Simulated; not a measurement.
# Be3N2 (P6_3/mmc): Rh_Be, q = −1, part 2 of 2

Aim: the structure, spin and electronic states of Rh_Be in Be3N2 (P6_3/mmc) with charge −1. The model is a cell of 120 host atoms with 1 Be taken out and 1 Rh put in.

Plane-wave PAW DFT, PBEsol; relaxation and single points of a defect supercell at fixed charge in a uniform background.

So far: The starting structure; Relaxation, PBEsol.

### 2. Relaxation, PBEsol (continued)

Level of this step: plane-wave PAW DFT, PBEsol; relaxation of all atoms of a defect supercell at fixed charge in a uniform background.

Relaxation path:

```tsv
step	energy less that of the first step (eV)	largest force component (eV/Å)
1	0.0000	20.3387
2	-8.2700	8.2324
3	-11.2642	1.3992
4	-11.6004	0.3854
5	-11.6982	1.3955
6	-11.7754	0.3169
7	-11.7640	0.6609
8	-11.8098	0.2375
9	-11.8488	0.4201
10	-11.8750	0.6882
11	-11.9433	0.4397
12	-11.8712	1.1359
13	-12.0167	0.2260
14	-12.0295	0.1258
15	-12.0407	0.0762
16	-12.0431	0.0165
17	-12.0431	0.0165
```

Relaxation steps 7, 12 were tried and not accepted.

The atoms that moved most (Å, from the sites as typed, ahead of the random displacement, the mean shift of all atoms taken out):

```tsv
atom	dx	dy	dz	length
Rh106	0.009	0.487	0.059	0.490
N119	0.471	0.125	-0.039	0.489
N118	-0.455	0.120	0.006	0.471
N109	-0.024	-0.081	0.302	0.313
Be108	0.116	0.035	-0.200	0.234
Be77	0.217	-0.045	0.073	0.234
Be48	-0.210	-0.044	-0.063	0.223
Be103	-0.007	-0.042	-0.218	0.223
```

The largest force component ends at 0.0165 eV/Å, within the tolerance of 0.02 eV/Å. The energy fell by 12.04 eV, counted from the randomly displaced start.

Neighbours of Rh106 at the end:

```tsv
atom	distance (Å)
N118	1.937
N119	1.937
N30	2.104
Be98	2.238
Be97	2.242
Be95	2.301
Be94	2.303
Be107	2.529
Be108	2.533
Be9	2.574
```

### 3. Levels and charges at this geometry

The relaxed structure is kept and the sampling changed to a 2×2×2 shifted mesh. This run also reports how far each state near the gap is spread.

The sampling is now a 2×2×2 shifted mesh.

Contents of qm1.point/input.yaml:

```yaml
crystal:
  checkpoint: "../qm1.relax.run"
  host: checkpoint
total_charge: -1
basis:
  ecutwfc: 420
  xc_grid: 2
hamiltonian:
  xc: pbesol
kpoints:
  mp_grid: { grid: [2, 2, 2], shift: [0.5, 0.5, 0.5] }
scf:
  occupations: { method: fermi_dirac, width: 0.01 }
  max_iter: 80
output:
  forces: true
  eigenvalues: true
  charged_corrections:
    epsilon: [4.54, 4.54, 5.47]
    static_epsilon: [11.71, 11.71, 32.82]
    defect_position: [0.5, 0.5, 0.75]
  eigenstates: { localisation: true }
  populations: true
  band_densities: [{ bands: [v1, v1] }, { bands: [c1, c1] }]
  write_density: true
  write_potential: true
  volumetric_format: npy
  elf: true
checkpoint:
  read: "../qm1.relax.run"
  write: "../qm1.point.run"
  compress: false
  write_wavefunctions: false
  write_every: 100000
```

Launch:

```sh
dft run input.yaml --threads 8 --pin off --max-ram 22609MiB --backend cpu --events-out ev --progress --plain --runs-dir out
```

Numbers of over 12 decimals in the logs are rounded to 6 here.

Output:

```text
[...]
crystal.checkpoint: the structure is that of <dir>, a `relax` run, at its step 17: its result, under pbesol at a charge of -1 e; 120 atoms read, 0 with a starting moment; crystal.structure_sha256 for this input is
[...]
Crystal: 120 atoms, lattice volume = 812.349 Å³
Basis set: ecut = 420 eV, 15933 PW (Γ), exchange–correlation on 144×144×144 points (8 copies of the dense FFT grid, shifted against one another)
Bands: 320, of which v1, the nominal top of the filled ones, is band 200 counted from 1 (199 counted from 0)
Symmetry: 1 space group operations
[...]
k-points: 4 of 8 (time reversal used)
[...]
SCF iter   6: F=-31037.087663 eV  HF=-31037.087663 eV  |F-HF|=3.97e-9  |Δ(HF+E_count)|=   1.73e-8  Δρ=7.64e-7  dr2=5.88e-9  ethr=2.00e-11  ⟨swp⟩=17.8  Hψ=9552  notcnv=0
SCF 1 converged in 6 iterations: F = -31037.087663 eV  dr2 = 5.88e-9
[...]
SCF converged after 6 iterations
Free energy (F): -31037.087663 eV
[...]
Internal energy: -31037.087663 eV  (E = F + TS)
E sigma→0 (E₀):  -31037.087663 eV
Fermi energy:    10.670808 eV
[...]
--- Forces (eV/Å), atoms counted from 1 ---
  atom   1  Be    -0.00081390     0.00005791     0.00139402
  atom   2  Be     0.00048723     0.00845013     0.00561958
  [... 3 atoms left out ...]
  atom   6  Be     0.00333031    -0.00732734     0.00218885
  [... 2 atoms left out ...]
  atom   9  Be    -0.00160362    -0.00917635    -0.00440055
  [... 20 atoms left out ...]
  atom  30  N     -0.00113360     0.06845228     0.00095387
  [... 63 atoms left out ...]
  atom  94  Be    -0.00569332    -0.00060827    -0.00130190
  atom  95  Be     0.00690972     0.00007287    -0.01178617
  [... 1 atom left out ...]
  atom  97  Be    -0.00101315    -0.00457642     0.01647751
  atom  98  Be     0.00537858    -0.00534037     0.00508649
  [... 7 atoms left out ...]
  atom 106  Rh     0.00859152    -0.05139003     0.01261382
  [... 11 atoms left out ...]
  atom 118  N      0.04063730     0.02139420    -0.00720162
  atom 119  N     -0.04296050     0.02163274     0.00051000
  [... 1 atom left out ...]
  max |Σ_I F_I| component: 1.06e-5 eV/Å
[...]
F Makov-Payne    = n/a  (the rows are of the electrons' constant alone; dft place-levels tells what screens the charge)
[...]
--- Band table (eV) ---
[...]
[... further k-points left out ...]
--- Löwdin populations: 120 sites ---
  site symbol       q [e]
     0     Be      0.5214
     1     Be      0.5238
  [... 3 atoms left out ...]
     5     Be      0.5152
  [... 2 atoms left out ...]
     8     Be      0.5159
  [... 20 atoms left out ...]
    29      N      6.6270
  [... 63 atoms left out ...]
    93     Be      0.5181
    94     Be      0.5165
  [... 1 atom left out ...]
    96     Be      0.5228
    97     Be      0.5244
  [... 7 atoms left out ...]
   105     Rh     17.0506
  [... 11 atoms left out ...]
   117      N      6.6862
   118      N      6.6903
  [... 1 atom left out ...]
  spilling = 0.047317 (of n_electrons = 400.000000)
--- Band densities, each state counted as filled ---
  window                                       electrons  max residual (eV)  cut levels
  bands: [v1, v1]                               2.000000             1.8e-9           0
  bands: [c1, c1]                               2.000000             4.4e-5           0
```

It took 74 s on 8 threads of Arm Neoverse V2, shared host; peak memory 4.9 GiB.

Under PBEsol at a 2×2×2 shifted mesh the largest force component on this structure is 0.09 eV/Å.

From eigenstates.tsv, first k-point; energies on the run's zero. The participation number counts the atoms that a state is spread over, of 120; bands count from 0.

```tsv
spin	band	energy (eV)	occupation	participation	largest share on	share
both	194	7.901	2.00	41.4	N85	0.05
both	195	8.199	2.00	19.9	N118	0.13
both	196	8.697	2.00	2.5	Rh106	0.63
both	197	9.149	2.00	4.2	Rh106	0.46
both	198	9.738	2.00	3.9	Rh106	0.47
both	199	9.995	2.00	2.9	Rh106	0.57
both	200	11.413	0.00	4.4	Rh106	0.45
both	201	12.570	0.00	91.5	Be46	0.02
both	202	12.589	0.00	104.1	Be76	0.02
both	203	12.762	0.00	92.5	Be13	0.02
both	204	13.165	0.00	96.9	Be46	0.02
```

Under PBEsol at the first k-point of a 2×2×2 shifted mesh, the highest filled state is spread over 3 of 120 atoms, and the lowest empty one, 1.42 eV above it, is spread over 4 of 120 atoms.

Löwdin populations of the atoms near the centre, and their excess over far atoms of the same element, which can also hold differences between inequivalent host sites (the log counts sites from 0):

```tsv
atom	distance from the centre (Å)	electrons	excess
Rh106	0.49	17.051	-
N30	1.62	6.627	-0.210
N118	2.09	6.686	-0.151
N119	2.11	6.690	-0.147
Be6	2.25	0.515	-0.004
Be9	2.26	0.516	-0.003
Be95	2.38	0.516	-0.003
Be94	2.38	0.518	-0.001
```

Smooth density of the highest filled band in the ab plane at fractional z = 0.750, through the centre, with atoms of Be and N and Rh within 0.45 Å of it.

Values in Å⁻³, 13 rows by 16 columns, each cell a mean:
```
0.0 0.0 0.0 0.0 0.0 0.0 0.0 0.0 0.0 0.0 0.0 0.0 0.0 0.0 0.0 0.0
0.0 0.0 0.0 0.0 0.0 0.0 0.0 0.0 0.0 0.0 0.0 0.0 0.0 0.0 0.0 0.0
0.0 0.0 0.0 0.0 0.0 0.0 0.0 0.0 0.0 0.0 0.0 0.0 0.0 0.0 0.0 0.0
0.0 0.0 0.0 0.0 0.0 0.0 0.1 0.2 0.2 0.0 0.0 0.0 0.0 0.0 0.0 0.0
0.0 0.0 0.0 0.0 0.0 0.0 0.1 0.0 0.1 0.4 0.1 0.0 0.0 0.0 0.0 0.0
0.0 0.0 0.0 0.0 0.0 0.0 0.0 0.2 0.6 1.2 0.4 0.1 0.1 0.0 0.0 0.0
0.0 0.0 0.0 0.0 0.0 0.0 0.1 0.3 0.8 0.2 0.0 0.2 0.0 0.0 0.0 0.0
0.0 0.0 0.0 0.0 0.0 0.0 0.0 0.0 0.2 0.0 0.1 0.1 0.0 0.0 0.0 0.0
0.0 0.0 0.0 0.0 0.1 0.1 0.0 0.0 0.0 0.0 0.0 0.0 0.0 0.0 0.0 0.0
0.0 0.0 0.0 0.0 0.0 0.1 0.0 0.0 0.0 0.0 0.0 0.0 0.0 0.0 0.0 0.0
0.0 0.0 0.0 0.0 0.0 0.0 0.0 0.0 0.0 0.0 0.0 0.0 0.0 0.0 0.0 0.0
0.0 0.0 0.0 0.0 0.0 0.0 0.0 0.0 0.0 0.0 0.0 0.0 0.0 0.0 0.0 0.0
0.0 0.0 0.0 0.0 0.0 0.0 0.0 0.0 0.0 0.0 0.0 0.0 0.0 0.0 0.0 0.0
```
Columns run along a (9.8 Å), rows up along b (9.8 Å). Atoms in or near the plane, at fractional coordinates: Be at (0.99, 0.99), Be at (0.17, 0.33), Be at (0.33, 0.17), N at (0.00, 0.16), N at (0.16, 0.00), N at (0.34, 0.34), Be at (0.00, 0.50), Be at (0.17, 0.84), Be at (0.32, 0.67), N at (0.01, 0.67), N at (0.17, 0.50), N at (0.33, 0.84), Be at (0.50, 0.00), Be at (0.67, 0.32) and more.

Smooth density of the lowest empty band in the ab plane at fractional z = 0.750, through the centre, with atoms of Be and N and Rh within 0.45 Å of it.

Ten even steps from '0' (0.0 Å⁻³) to '9' (1.4 Å⁻³), each cell a mean:
```
0000000000000000000000000000
0000000000000000000000000000
0000000000000000000000000000
0000000000000000000000000000
0000000000000000000001200000
0000000000000000000000100000
0000000000000000000000000000
0000000000000000011000000000
0000000000000000033100000000
0000000000000033441000000000
0000000000000035410000000000
0000000000000294510001000000
0000000000000320000000000000
0000000000000000000000000000
0000000000210000000000000000
0000000000200000000000000000
0000000010000000000000000000
0000000000000000000000000000
0000000000000000000000000000
0000000000000000000000000000
0000000000000000000000000000
0000000000000000000000000000
0000000000000000000000000000
0000000000000000000000000000
```
Columns run along a (9.8 Å), rows up along b (9.8 Å). Atoms in or near the plane, at fractional coordinates: Be at (0.99, 0.99), Be at (0.17, 0.33), Be at (0.33, 0.17), N at (0.00, 0.16), N at (0.16, 0.00), N at (0.34, 0.34), Be at (0.00, 0.50), Be at (0.17, 0.84), Be at (0.32, 0.67), N at (0.01, 0.67), N at (0.17, 0.50), N at (0.33, 0.84), Be at (0.50, 0.00), Be at (0.67, 0.32) and more.

Valence density in the ab plane at fractional z = 0.750, through the centre, with atoms of Be and N and Rh within 0.45 Å of it. It is the smooth field of the valence electrons, not physical close to the nuclei.

Ten steps, logarithmic in the rise over the least value, from '0' (0 e/Å³) to '9' (13 e/Å³), each cell a mean:
```
1346764201222112466642001110
1245542123443212345421123321
0123322356653101222212455431
0011013567642011220134676420
1122123566531233321235775310
3443223454323565421235654212
6653111232246776421123332134
7652001110356764332112211346
6531012211345545663212212356
5321234321123468975233322345
2223566420013689974455421123
0245776310014799755676410111
1346764200123576446775211121
1245542113343332245653223432
1123321245653210134432356542
0011102467652000122123577631
0122113567631001221134676420
3333112455421234431124554311
6653101233223566531112332234
7642001110135676420011211356
7531012211245765310122212357
5321244321234553213444312355
3224565420123321245664211233
0246775310011102467763100111
```
Columns run along a (9.8 Å), rows up along b (9.8 Å). Atoms in or near the plane, at fractional coordinates: Be at (0.99, 0.99), Be at (0.17, 0.33), Be at (0.33, 0.17), N at (0.00, 0.16), N at (0.16, 0.00), N at (0.34, 0.34), Be at (0.00, 0.50), Be at (0.17, 0.84), Be at (0.32, 0.67), N at (0.01, 0.67), N at (0.17, 0.50), N at (0.33, 0.84), Be at (0.50, 0.00), Be at (0.67, 0.32) and more.

From the caveats of place-levels on the PBEsol run of this state at a 2×2×2 shifted mesh, each cut to its opening words:

- charge −1: its displacements don't fall off away from the defect: farther atoms stand 0.082 Å off the host's places

### 4. Results

| Item | Value |
| --- | --- |
| charge | −1 |
| total moment | none, the run has no spin polarisation |
| energy gained in the first finished relaxation of this state as set up | 12.04 eV, from the randomly displaced start |
| largest displacement from the ideal sites | 0.49 Å |
| neighbours of Rh106 | N 1.94, N 1.94, N 2.10, Be 2.24, Be 2.24, Be 2.30, Be 2.30 Å |
| correction by place-levels, image charge and alignment (PBEsol) | -0.24 eV |
| move of Rh106 off its site | 0.49 Å |
| highest filled state at the first k-point | spread over 3 of 120 atoms |
| lowest empty state at the first k-point | 1.42 eV above it, spread over 4 of 120 atoms |

What this shows: At charge −1 the cell relaxes by 12.04 eV from its start (a figure that depends in part on that start) in its first finished relaxation; after the last one (PBEsol) atoms stand up to 0.49 Å from the ideal sites; at the first k-point the highest filled state is spread over 3 of 120 atoms and the lowest empty one lies 1.42 eV above it. place-levels (PBEsol) holds charge −1 at 0 μB (lowest) and 2 μB (0.30 eV over the lowest), and puts (0/−1) at 1.87 eV above the valence top, with a gap of 3.25 eV. The energy fell by 12.043 eV from the randomly displaced start; against the sites as typed, Rh106 ends farthest off, by 0.49 Å, once the mean shift is taken out. Against a neutral run at the same places, place-levels reads the difference in charge as narrow (1.20 Å where it is widest against the cell, wide from 1.47 Å); the carrier so read can be that of either run. What this leaves open: PBEsol makes the gap too small and tends to spread out bound carriers; spin–orbit coupling, which can matter with heavy atoms, is left out.

[Logs are printed without paths, hosts, clocks, repeated set-up lines and the standing remarks that a program may print on its own settings, such as how far it seeks lower states.]

[Hosts, paths, dates, database ids (printed as entryN), source tags and the programs' standing remarks are cut or masked in the printed files.]

[A defect's name tells the site on which it was built; relaxed atoms can leave that site.]

[For some hosts the program warned that the k-mesh of the response run may be too coarse for force constants and the static dielectric constant; such warnings are not shown here.]
